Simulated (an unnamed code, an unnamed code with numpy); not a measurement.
# CdS (Greenockite) under biaxial strain, [001] free, part 3 of 3

How do the gap, the valleys and the masses of CdS (Greenockite) change in a film strained to its substrate, grown along [001]? The cell was relaxed beforehand at this level; its volume lies 1.2 % over that of the starting entry.

unnamed code; DFT r2SCAN, scalar-relativistic, plane waves, PAW; PAW set soft_1.

So far, gap on the ground-state mesh (eV): step 2 (tighter thresholds) 1.63; step 8 (band edges, strain +0.5 %) 1.63; step 10 (band edges, strain -1 %) 1.61; step 12 (band edges, strain +1 %) 1.61; step 14 (band edges, strain -1.5 %) 1.60.

The database entry behind the starting cell differs from later determinations by our own check (about 0.35 % long), so it need not match the best structure at ambient conditions.

## (16) Band edges, strain +1.5 %

File input.yaml:

```yaml
crystal:
  lattice:
    - [4.2274549151, 0.0, 0.0]
    - [-2.1137274575, 3.6610833498, 0.0]
    - [0.0, 0.0, 6.6693573448]
  atoms:
    - { symbol: Cd, position: [0.3333333333, 0.6666666667, -0.0044191043] }
    - { symbol: Cd, position: [0.6666666667, 0.3333333333, 0.4955808957] }
    - { symbol: S, position: [0.3333333333, 0.6666666667, 0.3794191043] }
    - { symbol: S, position: [0.6666666667, 0.3333333333, 0.8794191043] }
kpoints:
  mp_grid: { grid: [6, 6, 4] }
hamiltonian:
  xc: r2scan
  pseudopotentials: { kind: paw, paw: { folder: soft_1 } }
scf:
  occupations: { method: gaussian, width: 0.01 }
  n_extra_bands: 10
output:
  eigenvalues: true
  eigenstates:
    kpoints:
      - [0.0, 0.0, 0.0]
      - [0.005382563, -0.002691281, 0.0]
      - [0.0, 0.004661436, 0.0]
      - [0.0, 0.0, 0.00849169]
      - [0.003806047, 0.00139311, 0.0]
      - [0.003806047, -0.005199156, 0.0]
      - [0.003806047, -0.001903023, 0.006004531]
      - [0.003806047, -0.001903023, -0.006004531]
      [... 98 more points cut here ...]
checkpoint:
  read: start.run
  write: ck
  compress: false
  write_wavefunctions: false
  write_every: 100000
```

Run with:

```sh
$ dft run input.yaml --threads 4 --pin off --max-ram 9216MiB --backend cpu --events-out ev --progress --plain --runs-dir out
```

Numbers of over 12 decimals in the logs are rounded to 6 here.

Log:

```text
[...]
Crystal: 4 atoms, lattice volume = 103.222 Å³
Basis set: ecut = 500 eV, 2671 PW (Γ), exchange–correlation on 128×128×200 points (64 copies of the dense FFT grid, shifted against one another)
Bands: 36, of which v1, the nominal top of the filled ones, is band 26 counted from 1 (25 counted from 0)
Symmetry: 12 space group operations
[...]
k-points: 21 of 144 (time reversal used)
[...]
--- Band table (eV; the first three rows and the last of 21) ---
  k-point 0: bands = [... 22 lower, 5.3129, 6.0629, 6.0629, 6.1085, 7.6958, 9.0830, 12.9452, 12.9452, ... 6 higher]
  k-point 1: bands = [... 22 lower, 5.4179, 5.4179, 5.9481, 5.9481, 8.5261, 9.1953, 12.9955, 12.9955, ... 6 higher]
  k-point 2: bands = [... 22 lower, 5.6781, 5.6781, 5.6781, 5.6781, 9.2620, 9.2620, 12.7473, 12.7473, ... 6 higher]
  k-point 20: bands = [... 22 lower, 3.7426, 3.7426, 5.1398, 5.1398, 11.0359, 11.0359, 12.6142, 12.6142, ... 6 higher]
[key lines of the parts left out:]
SCF converged after 3 iterations
Free energy (F): -18351.336371 eV
Fermi energy:    6.902133 eV
```

Elapsed: 20 s, on 4 threads of Arm Neoverse V1, shared host; peak memory 0.67 GiB; 78 s of CPU time.

Principal masses from central differences at 0.008 and 0.03 1/Å; none where several bands meet, where no mass tensor could be fitted or where the gap at the point is too small for a parabola; none for the valence maximum, since another band lies close below it and the curvature changes within a few kT or between the two step lengths. Band extrema:

| band | point | k1 | k2 | k3 | valleys in the zone | degeneracy | E - E_VBM (eV) | direct gap there (eV) | m1 (m_e) | m2 (m_e) | m3 (m_e) | DOS mass of one valley (m_e) | conductivity mass (m_e) | non-parabolicity (1/eV) |
| --- | --- | --- | --- | --- | --- | --- | --- | --- | --- | --- | --- | --- | --- | --- |
| conduction | Γ | 0 | 0 | 0 | 1 | 1 | 1.587 | 1.587 | 0.152 | 0.156 | 0.156 | 0.154 | 0.154 | - |
| valence | Γ | 0 | 0 | 0 | 1 | 1 | 0 | 1.587 | - | - | - | - | - | - |

The gap is 1.587 eV, -40 meV against the first member of the series.

## (17) Cell, strain -2 %

The cell differs from the one that the last finished run ended in (a 4.227 → 4.082 Å, b 4.227 → 4.082 Å, c 6.669 → 6.896 Å).

File input.yaml:

```yaml
crystal:
  lattice:
    - [4.0816806077, 0.0, 0.0]
    - [-2.0408403038, 3.5348390964, 0.0]
    - [0.0, 0.0, 6.8958800301]
  atoms:
    - { symbol: Cd, position: [0.3333333333, 0.6666666667, -0.0009648014] }
    - { symbol: Cd, position: [0.6666666667, 0.3333333333, 0.4990351986] }
    - { symbol: S, position: [0.3333333333, 0.6666666667, 0.3759648014] }
    - { symbol: S, position: [0.6666666667, 0.3333333333, 0.8759648014] }
kpoints:
  mp_grid: { grid: [6, 6, 4] }
hamiltonian:
  xc: r2scan
  pseudopotentials: { kind: paw, paw: { folder: soft_1 } }
scf:
  occupations: { method: gaussian, width: 0.02 }
output:
  forces: true
  stress: true
  eigenvalues: true
relax:
  adjacent_minimum: "off"
  f_tol: 0.001
  max_steps: 60
```

Log:

```text
[...]
Crystal: 4 atoms, lattice volume = 99.494 Å³
Basis set: ecut = 500 eV, 2563 PW (Γ), exchange–correlation on 120×120×216 points (64 copies of the dense FFT grid, shifted against one another)
Bands: 32, of which v1, the nominal top of the filled ones, is band 26 counted from 1 (25 counted from 0)
Symmetry: 12 space group operations
[...]
--- Relaxed structure (4 steps of the walk, 4 accepted, 0 SCFs on fresh bases) ---
  F+E_penalty+E_count = -18351.32523519 eV   max|allowed force component| = 5.506e-4 eV/Å
  atoms:
    - { symbol: Cd, position: [0.333333, 0.666667, 0.00361002] }
    - { symbol: Cd, position: [0.666667, 0.333333, 0.503610] }
    - { symbol: S, position: [0.333333, 0.666667, 0.371390] }
    - { symbol: S, position: [0.666667, 0.333333, 0.871390] }
[key lines of the parts left out:]
SCF converged after 2 iterations
Free energy (F): -18351.325235 eV
Fermi energy:    7.448315 eV
P = ⅓ Tr σ = 1.2801 GPa (12.801 kbar)
```

The job ended after 19 s (4 threads; peak memory 0.56 GiB; 70 s of CPU time).

With a free strain of +1.90 %, built into this cell, the stress on the free axis is gone.

## (18) Band edges, strain -2 %

File input.yaml:

```yaml
crystal:
  lattice:
    - [4.0816806077, 0.0, 0.0]
    - [-2.0408403038, 3.5348390964, 0.0]
    - [0.0, 0.0, 6.8958800301]
  atoms:
    - { symbol: Cd, position: [0.3333333333, 0.6666666667, 0.0036100164] }
    - { symbol: Cd, position: [0.6666666667, 0.3333333333, 0.5036100164] }
    - { symbol: S, position: [0.3333333333, 0.6666666667, 0.3713899836] }
    - { symbol: S, position: [0.6666666667, 0.3333333333, 0.8713899836] }
kpoints:
  mp_grid: { grid: [6, 6, 4] }
hamiltonian:
  xc: r2scan
  pseudopotentials: { kind: paw, paw: { folder: soft_1 } }
scf:
  occupations: { method: gaussian, width: 0.01 }
  n_extra_bands: 10
output:
  eigenvalues: true
  eigenstates:
    kpoints:
      - [0.0, 0.0, 0.0]
      - [0.005196957, -0.002598479, 0.0]
      - [0.0, 0.004500697, 0.0]
      - [0.0, 0.0, 0.008780107]
      - [0.003674804, 0.001345071, 0.0]
      - [0.003674804, -0.005019875, 0.0]
      - [0.003674804, -0.001837402, 0.006208473]
      - [0.003674804, -0.001837402, -0.006208473]
      [... 98 more points cut here ...]
checkpoint:
  read: start.run
  write: ck
  compress: false
  write_wavefunctions: false
  write_every: 100000
```

Log:

```text
[...]
Crystal: 4 atoms, lattice volume = 99.494 Å³
Basis set: ecut = 500 eV, 2563 PW (Γ), exchange–correlation on 120×120×216 points (64 copies of the dense FFT grid, shifted against one another)
Bands: 36, of which v1, the nominal top of the filled ones, is band 26 counted from 1 (25 counted from 0)
Symmetry: 12 space group operations
[...]
k-points: 21 of 144 (time reversal used)
[...]
--- Band table (eV; the first three rows and the last of 21) ---
  k-point 0: bands = [... 22 lower, 5.9252, 6.4670, 6.6569, 6.6569, 8.2395, 10.1506, 13.5663, 13.7643, ... 6 higher]
  k-point 1: bands = [... 22 lower, 6.0261, 6.0261, 6.5428, 6.5428, 9.1027, 10.1788, 13.2086, 13.8369, ... 6 higher]
  k-point 2: bands = [... 22 lower, 6.2779, 6.2779, 6.2779, 6.2779, 10.0067, 10.0067, 13.1291, 13.1291, ... 6 higher]
  k-point 20: bands = [... 22 lower, 4.1659, 4.1659, 5.3370, 5.3370, 11.3210, 11.3210, 12.8436, 12.8436, ... 6 higher]
[key lines of the parts left out:]
SCF converged after 3 iterations
Free energy (F): -18351.325235 eV
Fermi energy:    7.448249 eV
```

The job ended after 18 s (4 threads; peak memory 0.65 GiB; 71 s of CPU time).

Principal masses from central differences at 0.008 and 0.03 1/Å; none where several bands meet, where no mass tensor could be fitted or where the gap at the point is too small for a parabola. Band extrema:

| band | point | k1 | k2 | k3 | valleys in the zone | degeneracy | E - E_VBM (eV) | direct gap there (eV) | m1 (m_e) | m2 (m_e) | m3 (m_e) | DOS mass of one valley (m_e) | conductivity mass (m_e) | non-parabolicity (1/eV) |
| --- | --- | --- | --- | --- | --- | --- | --- | --- | --- | --- | --- | --- | --- | --- |
| conduction | Γ | 0 | 0 | 0 | 1 | 1 | 1.583 | 1.583 | 0.14 | 0.166 | 0.166 | 0.157 | 0.156 | - |
| valence | Γ | 0 | 0 | 0 | 1 | 2 | 0 | 1.583 | - | - | - | - | - | - |

The gap is 1.583 eV, -44 meV against the first member of the series.

## (19) Cell, strain +2 %

The cell differs from the one that the last finished run ended in (a 4.082 → 4.248 Å, b 4.082 → 4.248 Å, c 6.896 → 6.636 Å).

File input.yaml:

```yaml
crystal:
  lattice:
    - [4.2482798162, 0.0, 0.0]
    - [-2.1241399081, 3.6791182432, 0.0]
    - [0.0, 0.0, 6.6357637263]
  atoms:
    - { symbol: Cd, position: [0.3333333333, 0.6666666667, -0.0009648014] }
    - { symbol: Cd, position: [0.6666666667, 0.3333333333, 0.4990351986] }
    - { symbol: S, position: [0.3333333333, 0.6666666667, 0.3759648014] }
    - { symbol: S, position: [0.6666666667, 0.3333333333, 0.8759648014] }
kpoints:
  mp_grid: { grid: [6, 6, 4] }
hamiltonian:
  xc: r2scan
  pseudopotentials: { kind: paw, paw: { folder: soft_1 } }
scf:
  occupations: { method: gaussian, width: 0.02 }
output:
  forces: true
  stress: true
  eigenvalues: true
relax:
  adjacent_minimum: "off"
  f_tol: 0.001
  max_steps: 60
```

Log:

```text
[...]
Crystal: 4 atoms, lattice volume = 103.716 Å³
Basis set: ecut = 500 eV, 2659 PW (Γ), exchange–correlation on 128×128×200 points (64 copies of the dense FFT grid, shifted against one another)
Bands: 32, of which v1, the nominal top of the filled ones, is band 26 counted from 1 (25 counted from 0)
Symmetry: 12 space group operations
[...]
--- Relaxed structure (5 steps of the walk, 5 accepted, 0 SCFs on fresh bases) ---
  F+E_penalty+E_count = -18351.32634376 eV   max|allowed force component| = 1.171e-4 eV/Å
  atoms:
    - { symbol: Cd, position: [0.333333, 0.666667, -0.00559587] }
    - { symbol: Cd, position: [0.666667, 0.333333, 0.494404] }
    - { symbol: S, position: [0.333333, 0.666667, 0.380596] }
    - { symbol: S, position: [0.666667, 0.333333, 0.880596] }
[key lines of the parts left out:]
SCF converged after 2 iterations
Free energy (F): -18351.326344 eV
Fermi energy:    6.838186 eV
P = ⅓ Tr σ = -1.2001 GPa (-12.001 kbar)
```

Wall time 22 s (4 threads); peak memory 0.57 GiB; 81 s of CPU time.

With a free strain of -1.94 %, built into this cell, the stress on the free axis is gone.

## (20) Band edges, strain +2 %

File input.yaml:

```yaml
crystal:
  lattice:
    - [4.2482798162, 0.0, 0.0]
    - [-2.1241399081, 3.6791182432, 0.0]
    - [0.0, 0.0, 6.6357637263]
  atoms:
    - { symbol: Cd, position: [0.3333333333, 0.6666666667, -0.0055958679] }
    - { symbol: Cd, position: [0.6666666667, 0.3333333333, 0.4944041321] }
    - { symbol: S, position: [0.3333333333, 0.6666666667, 0.3805958679] }
    - { symbol: S, position: [0.6666666667, 0.3333333333, 0.8805958679] }
kpoints:
  mp_grid: { grid: [6, 6, 4] }
hamiltonian:
  xc: r2scan
  pseudopotentials: { kind: paw, paw: { folder: soft_1 } }
scf:
  occupations: { method: gaussian, width: 0.01 }
  n_extra_bands: 10
output:
  eigenvalues: true
  eigenstates:
    kpoints:
      - [0.0, 0.0, 0.0]
      - [0.005409078, -0.002704539, 0.0]
      - [0.0, 0.004684399, 0.0]
      - [0.0, 0.0, 0.008448917]
      - [0.003824796, 0.001399972, 0.0]
      - [0.003824796, -0.005224768, 0.0]
      - [0.003824796, -0.001912398, 0.005974286]
      - [0.003824796, -0.001912398, -0.005974286]
      [... 98 more points cut here ...]
checkpoint:
  read: start.run
  write: ck
  compress: false
  write_wavefunctions: false
  write_every: 100000
```

Log:

```text
[...]
Crystal: 4 atoms, lattice volume = 103.716 Å³
Basis set: ecut = 500 eV, 2659 PW (Γ), exchange–correlation on 128×128×200 points (64 copies of the dense FFT grid, shifted against one another)
Bands: 36, of which v1, the nominal top of the filled ones, is band 26 counted from 1 (25 counted from 0)
Symmetry: 12 space group operations
[...]
k-points: 21 of 144 (time reversal used)
[...]
--- Band table (eV; the first three rows and the last of 21) ---
  k-point 0: bands = [... 22 lower, 5.2342, 5.9882, 5.9882, 6.0570, 7.6193, 8.9416, 12.8411, 12.8411, ... 6 higher]
  k-point 1: bands = [... 22 lower, 5.3401, 5.3401, 5.8731, 5.8731, 8.4506, 9.0667, 12.8876, 12.8876, ... 6 higher]
  k-point 2: bands = [... 22 lower, 5.6020, 5.6020, 5.6020, 5.6020, 9.1682, 9.1682, 12.7016, 12.7016, ... 6 higher]
  k-point 20: bands = [... 22 lower, 3.6923, 3.6923, 5.1215, 5.1215, 11.0020, 11.0020, 12.5821, 12.5821, ... 6 higher]
[key lines of the parts left out:]
SCF converged after 3 iterations
Free energy (F): -18351.326344 eV
Fermi energy:    6.838185 eV
```

The job ended after 19 s (4 threads; peak memory 0.66 GiB).

Principal masses from central differences at 0.008 and 0.03 1/Å; none where several bands meet, where no mass tensor could be fitted or where the gap at the point is too small for a parabola; none for the valence maximum, since another band lies close below it and the curvature changes within a few kT or between the two step lengths. Band extrema:

| band | point | k1 | k2 | k3 | valleys in the zone | degeneracy | E - E_VBM (eV) | direct gap there (eV) | m1 (m_e) | m2 (m_e) | m3 (m_e) | DOS mass of one valley (m_e) | conductivity mass (m_e) | non-parabolicity (1/eV) |
| --- | --- | --- | --- | --- | --- | --- | --- | --- | --- | --- | --- | --- | --- | --- |
| conduction | Γ | 0 | 0 | 0 | 1 | 1 | 1.562 | 1.562 | 0.153 | 0.154 | 0.154 | 0.154 | 0.154 | - |
| valence | Γ | 0 | 0 | 0 | 1 | 1 | 0 | 1.562 | - | - | - | - | - | - |

The gap is 1.562 eV, -65 meV against the first member of the series.

## (21) The series

This step: DFT r2SCAN, scalar-relativistic, plane waves, PAW; PAW set soft_1 (unnamed code with numpy post-processing).

In-plane strain imposed, axis 001 free. Series, by row:

| imposed strain | strain of the first free axis | strain of the second free axis | pressure (GPa) | volume (Å³/atom) | gap (eV) | VBM | CBM | electron conductivity mass (m_e) | hole conductivity mass (m_e) | next valence level below the top (eV) |
| --- | --- | --- | --- | --- | --- | --- | --- | --- | --- | --- |
| -0.02 | 0.01903 | - | 1.28 | 24.87 | 1.583 | Γ | Γ | 0.156 | 1.15 | - |
| -0.015 | 0.01445 | - | 0.94 | 25.02 | 1.597 | Γ | Γ | 0.156 | 1.17 | - |
| -0.01 | 0.00963 | - | 0.63 | 25.15 | 1.61 | Γ | Γ | 0.156 | 1.21 | 0.109 |
| -0.005 | 0.00482 | - | 0.31 | 25.28 | 1.62 | Γ | Γ | 0.156 | 1.25 | 0.0726 |
| 0 | 0 | - | 0 | 25.42 | 1.627 | Γ | Γ | 0.156 | 1.29 | - |
| 0.005 | -0.00482 | - | -0.31 | 25.55 | 1.631 | Γ | Γ | 0.155 | 1.3 | 0.0081 |
| 0.01 | -0.00963 | - | -0.61 | 25.68 | 1.613 | Γ | Γ | 0.155 | - | 0.0201 |
| 0.015 | -0.01445 | - | -0.91 | 25.81 | 1.587 | Γ | Γ | 0.154 | - | 0.0456 |
| 0.02 | -0.01941 | - | -1.2 | 25.93 | 1.562 | Γ | Γ | 0.154 | - | 0.0688 |

## (22) Summary of results

- strain -2 %: gap 1.583 eV, electron conductivity mass 0.156 mₑ
- strain -1.5 %: gap 1.597 eV, electron conductivity mass 0.156 mₑ
- strain -1 %: gap 1.610 eV, electron conductivity mass 0.156 mₑ
- strain -0.5 %: gap 1.620 eV, electron conductivity mass 0.156 mₑ
- strain +0 %: gap 1.627 eV, electron conductivity mass 0.156 mₑ
- strain +0.5 %: gap 1.631 eV, electron conductivity mass 0.155 mₑ
- strain +1 %: gap 1.613 eV, electron conductivity mass 0.155 mₑ
- strain +1.5 %: gap 1.587 eV, electron conductivity mass 0.154 mₑ
- strain +2 %: gap 1.562 eV, electron conductivity mass 0.154 mₑ

**Reading.** Under compression the gap changes by -22 meV for each per cent of compression (line through 5 points, worst residual 3 meV). Under tension the gap does not follow a straight line: it runs through 1.627, 1.631, 1.613, 1.587 and 1.562 eV. At small strain the free axis responds with -0.96 times the imposed strain, which is −2C13/C33 for this axis. The structure type is kept, and no dislocations or phase changes relieve the strain. Valleys keep the names that they have in the unstrained crystal. Masses in the series are curvatures where the edge is a single band and thermal averages where it is degenerate or crowded, so they are not all alike in kind. Semilocal functionals usually give gaps that are too small, and light masses that are too light along with them. Spin–orbit coupling is left out, which can shift and split bands of the heavier elements. The PAW files were made for PBE, whichever functional acts on the valence electrons.

[Launcher and loader lines and one remark on files are left out of these logs.]

[Logs are printed without paths, hosts, clocks, repeated set-up lines and the standing remarks that a program may print on its own settings, such as how far it seeks lower states.]

[Hosts, paths, dates, database ids (printed as entryN), source tags and the programs' standing remarks are cut or masked in the printed files.]
